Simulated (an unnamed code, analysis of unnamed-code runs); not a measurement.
# Li_i (8-fold void) in LiCl (Fm-3m), charge +1, part 2 of 2

Aim: the structure, spin and electronic states of Li_i (8-fold void) in LiCl (Fm-3m) with charge +1. The model is a cell of 54 host atoms with 1 Li put in.

unnamed code; plane-wave PAW DFT, PBE; relaxation and single points of a defect supercell at fixed charge in a uniform background.

So far: Set-up; Geometry, PBE.

## (3) Single point on the relaxed structure

Level of this step: plane-wave PAW DFT, PBE; single point of a charged defect supercell on the structure relaxed with PBE; PAW set soft_1 (unnamed code).

The relaxed structure is kept and the sampling changed to a 2×2×2 shifted mesh. This run also reports how far each state near the gap is spread.

The sampling is now a 2×2×2 shifted mesh.

Input file qp1.point/input.yaml:

```yaml
crystal:
  checkpoint: "../qp1.relax_smeared.run"
  host: checkpoint
total_charge: 1
basis:
  ecutwfc: 420
  xc_grid: 2
hamiltonian:
  xc: pbe
  pseudopotentials: { kind: paw, paw: { folder: soft_1 } }
kpoints:
  mp_grid: { grid: [2, 2, 2], shift: [0.5, 0.5, 0.5] }
scf:
  occupations: { method: fermi_dirac, width: 0.01 }
  max_iter: 80
output:
  forces: true
  eigenvalues: true
  charged_corrections:
    epsilon: 3.15
    static_epsilon: 9.35
    defect_position: [0.25, 0.916667, 0.25]
  eigenstates: { localisation: true }
  populations: true
  band_densities: [{ bands: [v1, v1] }, { bands: [c1, c1] }]
  write_density: true
  write_potential: true
  volumetric_format: npy
checkpoint:
  read: "../qp1.relax_smeared.run"
  write: "../qp1.point.run"
  compress: false
  write_wavefunctions: false
  write_every: 100000
```

The run is started by

```sh
$ dft run input.yaml --threads 4 --pin off --max-ram 7536MiB --backend cpu --events-out ev --progress --plain --runs-dir out
```

Numbers of over 12 decimals in the logs are rounded to 6 here.

The program printed:

```text
[...]
crystal.checkpoint: the structure is that of <dir>, a `relax` run, at its step 5: its result, under pbe at a charge of 1 e; 55 atoms read, 0 with a starting moment; crystal.structure_sha256 for this input is
[...]
Crystal: 55 atoms, lattice volume = 921.567 Å³
Basis set: ecut = 420 eV, 18053 PW (Γ), exchange–correlation on 150×150×150 points (8 copies of the dense FFT grid, shifted against one another)
Bands: 191, of which v1, the nominal top of the filled ones, is band 136 counted from 1 (135 counted from 0)
Symmetry: 1 space group operations
[...]
k-points: 4 of 8 (time reversal used)
[...]
SCF iter   6: F=-34981.430829 eV  HF=-34981.430829 eV  |F-HF|=1.24e-10  |Δ(HF+E_count)|=   2.02e-7  Δρ=6.14e-7  dr2=4.69e-9  ethr=2.06e-11  ⟨swp⟩=7.0  Hψ=4178  notcnv=0
SCF 1 converged in 6 iterations: F = -34981.430829 eV  dr2 = 4.69e-9
[...]
SCF converged after 6 iterations
Free energy (F): -34981.430829 eV
[...]
Internal energy: -34981.430829 eV  (E = F + TS)
E sigma→0 (E₀):  -34981.430829 eV
Fermi energy:    4.876265 eV
[...]
--- Forces (eV/Å), atoms counted from 1 ---
  atom   1  Li    -0.00132803     0.00744190     0.00020664
  atom   2  Cl     0.01271176    -0.01222569     0.01690884
  atom   3  Li    -0.00806411     0.00973141     0.00749307
  [... 10 atoms left out ...]
  atom  14  Cl    -0.01252821    -0.01750355    -0.01875658
  [... 1 atom left out ...]
  atom  16  Cl     0.01099348     0.01412436    -0.01695396
  [... 2 atoms left out ...]
  atom  19  Li     0.00576825     0.00691525    -0.00533064
  [... 1 atom left out ...]
  atom  21  Li    -0.00916960    -0.00987884    -0.00890798
  [... 10 atoms left out ...]
  atom  32  Cl    -0.01396329     0.01466563     0.01469191
  atom  33  Li     0.01021112    -0.00720800     0.00852917
  [... 18 atoms left out ...]
  atom  52  Cl     0.00102153    -0.00059902    -0.01385062
  [... 2 atoms left out ...]
  atom  55  Li    -0.00110279    -0.00105638    -0.00208126
  max |Σ_I F_I| component: 1.15e-6 eV/Å
--- Charged-cell corrections in eV (Makov–Payne, q = +1.000 e, ε = 3.150 of the electrons, 9.350 with the ions) ---
[...]
E_corr1          = +0.678384  (monopole, q²α_M/2εL)
  F Makov-Payne    = n/a  (the rows are of the electrons' constant alone; dft place-levels tells what screens the charge)
[...]
--- Band table (eV) ---
[...]
[... further k-points left out ...]
--- Löwdin populations: 55 sites ---
  site symbol       q [e]
     0     Li      2.3162
     1     Cl      7.6016
     2     Li      2.3097
  [... 10 atoms left out ...]
    13     Cl      7.6015
  [... 1 atom left out ...]
    15     Cl      7.6017
  [... 2 atoms left out ...]
    18     Li      2.3098
  [... 1 atom left out ...]
    20     Li      2.3096
  [... 10 atoms left out ...]
    31     Cl      7.6016
    32     Li      2.3097
  [... 18 atoms left out ...]
    51     Cl      7.6131
  [... 2 atoms left out ...]
    54     Li      2.3373
  spilling = 0.005959 (of n_electrons = 272.000000)
--- Band densities, each state counted as filled ---
  window                                       electrons  max residual (eV)  cut levels
  bands: [v1, v1]                               2.000000             1.3e-9           1
  bands: [c1, c1]                               2.000000             5.2e-5           0
```

Wall time 74 s (4 threads of Arm Neoverse V1, shared host); peak memory 3.1 GiB.

Under PBE at a 2×2×2 shifted mesh the largest force component on this structure is 0.02 eV/Å.

States next to the filling edge at the first k-point, on the run's own zero (eigenstates.tsv). The participation number counts the atoms that a state is spread over, of 55; bands count from 0.

```tsv
spin	band	energy (eV)	occupation	participation	largest share on	share
both	130	1.482	2.00	19.6	Cl22	0.12
both	131	1.482	2.00	19.6	Cl22	0.12
both	132	1.515	2.00	28.4	Cl8	0.06
both	133	1.515	2.00	28.3	Cl18	0.06
both	134	1.622	2.00	29.5	Cl18	0.05
both	135	1.623	2.00	29.4	Cl50	0.05
both	136	8.117	0.00	49.3	Li21	0.03
both	137	8.471	0.00	52.7	Li21	0.04
both	138	8.749	0.00	49.6	Li3	0.03
both	139	8.813	0.00	36.1	Li55	0.07
both	140	8.816	0.00	36.1	Li55	0.07
```

Under PBE at the first k-point of a 2×2×2 shifted mesh, the highest filled state is spread over 29 of 55 atoms, and the lowest empty one, 6.49 eV above it, is spread over 49 of 55 atoms.

Valence electrons by atom (Löwdin), nearest atoms first, with the excess over far atoms of the same element, which can also hold differences between inequivalent host sites (the log counts sites from 0):

```tsv
atom	distance from the centre (Å)	electrons	excess
Li55	0.01	2.337	0.021
Cl16	2.23	7.602	-0.013
Cl14	2.24	7.602	-0.014
Cl2	2.24	7.602	-0.013
Cl32	2.24	7.602	-0.013
Li3	2.67	2.310	-0.007
Li33	2.68	2.310	-0.007
Li19	2.68	2.310	-0.006
```

Smooth density of the highest filled band in the ac plane at fractional y = 0.917, through the centre, with atoms of Li within 0.45 Å of it.

Values in units of 1e-2 Å⁻³, 13 rows by 16 columns, each cell a mean:
```
0.1 0.1 0.0 0.0 0.0 0.0 0.1 0.0 0.0 0.0 0.0 0.1 0.1 0.0 0.0 0.0
0.3 0.9 0.4 0.0 0.0 0.1 0.4 0.3 0.0 0.0 0.1 0.4 0.7 0.1 0.0 0.0
0.1 1.1 1.8 0.6 0.1 0.0 0.4 1.1 0.6 0.1 0.0 0.4 1.7 1.3 0.2 0.0
0.0 0.2 0.6 0.7 0.2 0.0 0.1 0.4 0.6 0.2 0.0 0.1 0.4 0.8 0.4 0.1
0.0 0.0 0.0 0.1 0.0 0.0 0.0 0.0 0.0 0.0 0.0 0.0 0.0 0.0 0.1 0.0
0.1 0.3 0.1 0.0 0.0 0.1 0.3 0.2 0.0 0.0 0.0 0.3 0.3 0.0 0.0 0.0
0.1 0.8 0.7 0.1 0.0 0.1 0.5 0.9 0.4 0.0 0.0 0.4 1.1 0.5 0.0 0.0
0.0 0.2 0.5 0.3 0.1 0.0 0.1 0.5 0.7 0.2 0.0 0.1 0.5 0.7 0.3 0.0
0.0 0.0 0.0 0.1 0.0 0.0 0.0 0.0 0.1 0.1 0.0 0.0 0.0 0.1 0.1 0.0
0.1 0.1 0.0 0.0 0.0 0.0 0.1 0.0 0.0 0.0 0.0 0.2 0.2 0.0 0.0 0.0
0.1 0.7 0.5 0.1 0.0 0.1 0.3 0.5 0.1 0.0 0.0 0.5 1.4 0.5 0.0 0.0
0.0 0.4 1.0 0.4 0.1 0.0 0.2 0.8 0.7 0.1 0.0 0.2 1.1 1.6 0.4 0.0
0.0 0.0 0.2 0.2 0.1 0.0 0.0 0.1 0.2 0.1 0.0 0.0 0.1 0.4 0.3 0.1
```
Columns run along a (10.9 Å), rows up along c (10.9 Å). Atoms in or near the plane, at fractional coordinates: Li at (0.25, 0.25).

Smooth density of the lowest empty band in the ac plane at fractional y = 0.917, through the centre, with atoms of Li within 0.45 Å of it.

Ten steps, logarithmic in the rise over the least value, from '_' (0.02 × 1e-2 Å⁻³) to '@' (1.46 × 1e-2 Å⁻³), each cell a mean:
```
++**############################****########**++++============
--====++**##########****++++++**************++==----==========
::..::--==++****##**++==..::----==++******++--::......--====--
::..==****----++****++--..++**++::--++++++==::==++++--..--====
==::--**##**----++++++==..++####==__==++++==::--**##++..::====
++++----++++--..==++++++--::==++==__--==++++--..--++++::::==++
******++==------==++++++++==----::::==++++++++==::::::--==++**
##########****++++++++++++++++++++++++++++++++++++====++****##
######%%########****++++++++++************++++++++++++****####
##################**++==--==++++**********++==----==++****####
**++++++++**########++--__..::--++******++==--......--++******
**==++####++++**####**==..++**==::==++**++==::==++++----++**##
##++--##%%%%++++######++::++####==::==++**++----**##**--==**##
%%%%**++####++==##%%%%##++::++**==..--++++++==::--++**----**##
@@@@@@%%**++==++##%%%%%%##**==::..__--++++++++==--......--**%%
@@@@@@@@@@##****%%%%@@@@%%####**++==++++++++++++++======++**%%
%%@@@@@@@@%%##**##%%@@@@%%%%######********++++++++++******####
######%%%%%%##@@@@######################**++==--==++****######
**++--==**######%%##****======++**######**++--....::++**######
##++++####****##%%%%##**==####**==**######**--==++++--++**####
##**++##@@%%++**%%@@@@%%++**%%%%**++########==--**##++--++####
%%##**++####++++%%@@@@@@%%++++##**++**##%%##**----****--==**##
##%%%%##++++--++##@@@@@@@@##++--==++**##%%####++--::--::::++**
**##%%%%##******##%%@@@@@@%%##**++****######****++--::::--==++
```
Columns run along a (10.9 Å), rows up along c (10.9 Å). Atoms in or near the plane, at fractional coordinates: Li at (0.25, 0.25).

Electrostatic potential energy in the ac plane at fractional y = 0.917, through the centre, with atoms of Li within 0.45 Å of it. With pseudopotentials it is smooth inside the atoms' cores, unlike the true potential.

Ten even steps from '_' (-15 eV) to '@' (8 eV), each cell a mean:
```
%%####%%@@@@@@@@@@@@%%######%%@@@@@@@@@@%%%%####%%@@@@@@@@@@@@
@@%%%%%%@@@@@@@@@@@@@@%%%%%%%%@@@@@@@@@@@@@@%%%%%%@@@@@@@@@@@@
@@@@%%##%%@@@@@@@@@@@@@@%%####%%@@@@@@@@@@@@%%####%%@@@@@@@@@@
@@%%**::::**%%@@@@@@@@@@##==::++%%@@@@@@@@@@%%++::--##@@@@@@@@
@@@@##::__..**%%@@@@@@@@%%++____==%%@@@@@@@@%%**..__::##@@@@@@
##%%%%##==--++%%%%%%##%%%%##++--==##%%%%%%%%%%%%**----##%%%%%%
****##%%%%%%%%%%%%##****##%%%%%%%%%%%%%%****##%%%%%%%%%%%%%%##
****##%%@@@@@@@@@@%%**++**%%@@@@@@@@@@%%##++**##%%@@@@@@@@@@%%
%%####%%@@@@@@@@@@@@%%####%%%%@@@@@@@@@@%%%%####%%@@@@@@@@@@@@
@@%%%%%%@@@@@@@@@@@@@@@@%%%%@@@@@@@@@@@@@@@@%%%%%%@@@@@@@@@@@@
@@@@%%##%%@@@@@@@@@@@@@@%%####%%@@@@@@@@@@@@%%####%%@@@@@@@@@@
@@%%**::::++%%@@@@@@@@@@##==::==%%@@@@@@@@@@%%++::--##@@@@@@@@
@@@@##::__..**%%@@@@%%%%%%++____==%%@@@@@@@@%%**..__--##%%%%@@
%%%%%%##==--++%%@@%%%%%%%%##++--==##%%%%%%%%%%%%**--==##%%%%%%
##%%%%%%%%####%%%%%%%%####%%%%%%%%%%%%%%****##%%%%%%%%%%%%####
##%%%%%%%%######%%%%%%%%##%%%%@@@@@@@@%%##++**##%%@@@@@@@@%%%%
%%%%%%%%%%**::..--##%%%%%%%%%%@@@@@@@@@@%%######%%@@@@@@@@@@@@
@@@@@@%%%%**..____::##%%%%@@@@@@@@@@@@@@@@@@%%%%%%@@@@@@@@@@@@
@@@@%%######++..____++%%%%####%%@@@@@@@@@@@@%%####%%@@@@@@@@@@
@@@@**--::++##**====**####==::==%%@@@@@@@@@@%%++::--##@@@@@@@@
@@@@##::__..**%%%%%%%%%%%%==____==%%@@@@@@@@%%**..__::##@@@@@@
%%%%%%##==--++%%%%%%%%%%%%%%++--==##%%%%%%%%%%%%**----##%%%%%%
**##%%%%%%%%%%%%@@%%%%%%%%@@%%%%%%%%%%%%##**##%%%%%%%%%%%%%%##
**++##%%@@@@@@@@@@%%%%####%%@@@@@@@@@@%%##**++##%%@@@@@@@@%%##
```
Columns run along a (10.9 Å; values clipped at the 3rd and 97th percentile), rows up along c (10.9 Å). Atoms in or near the plane, at fractional coordinates: Li at (0.25, 0.25).

From the caveats of place-levels on the PBE run of this state at a 2×2×2 shifted mesh, each cut to its opening words:

- charge +1: it parts from the run at its places by a charge that spreads by about 2.5 Å along one vector (1.5 Å or more is wide), by its potential at epsilon 3.15, taken [...]
- charge +1: its displacements don't fall off away from the defect: farther atoms stand 0.024 Å off the host's places

## (4) Results

```yaml
charge: +1
total_moment: none, the run has no spin polarisation
energy_gained_in_the_first_finished_relaxation_of_this_state_as_set_up: 1.35 eV, from the start as set up
largest_displacement_from_the_places_given_at_the_start: 0.46 Å
neighbours_of_li55: Cl 2.24, Cl 2.24, Cl 2.24, Cl 2.24, Li 2.68, Li 2.68, Li 2.68, Li 2.68 Å
highest_filled_state_at_the_first_k_point: spread over 29 of 55 atoms
lowest_empty_state_at_the_first_k_point: 6.49 eV above it, spread over 49 of 55 atoms
```

In words: At charge +1 the cell relaxes by 1.35 eV from its start (a figure that depends in part on that start) in its first finished relaxation; after the last one (PBE) atoms stand up to 0.46 Å from the places given at the start; at the first k-point the highest filled state is spread over 29 of 55 atoms and the lowest empty one lies 6.49 eV above it. place-levels (PBE) holds charge +1 at 0 μB, and puts (+1/0) at 6.27 eV (with band filling) above the valence top, with a gap of 6.26 eV. The energy fell by 1.348 eV from the randomly displaced start; against the sites as typed, Li21 ends farthest off, by 0.46 Å, once the mean shift is taken out. Against a neutral run at the same places, place-levels reads the difference in charge as wide (2.48 Å where it is widest against the cell, wide from 1.54 Å); the carrier so read can be that of either run. Keep in mind: PBE makes the gap too small and tends to spread out bound carriers.

[Logs are printed without paths, hosts, clocks, repeated set-up lines and the standing remarks that a program may print on its own settings, such as how far it seeks lower states.]

[Hosts, paths, dates, database ids (printed as entryN), source tags and the programs' standing remarks are cut or masked in the printed files.]

[A defect's name tells the site on which it was built; relaxed atoms can leave that site.]

[For some hosts the program warned that the k-mesh of the response run may be too coarse for force constants and the static dielectric constant; such warnings are not shown here.]
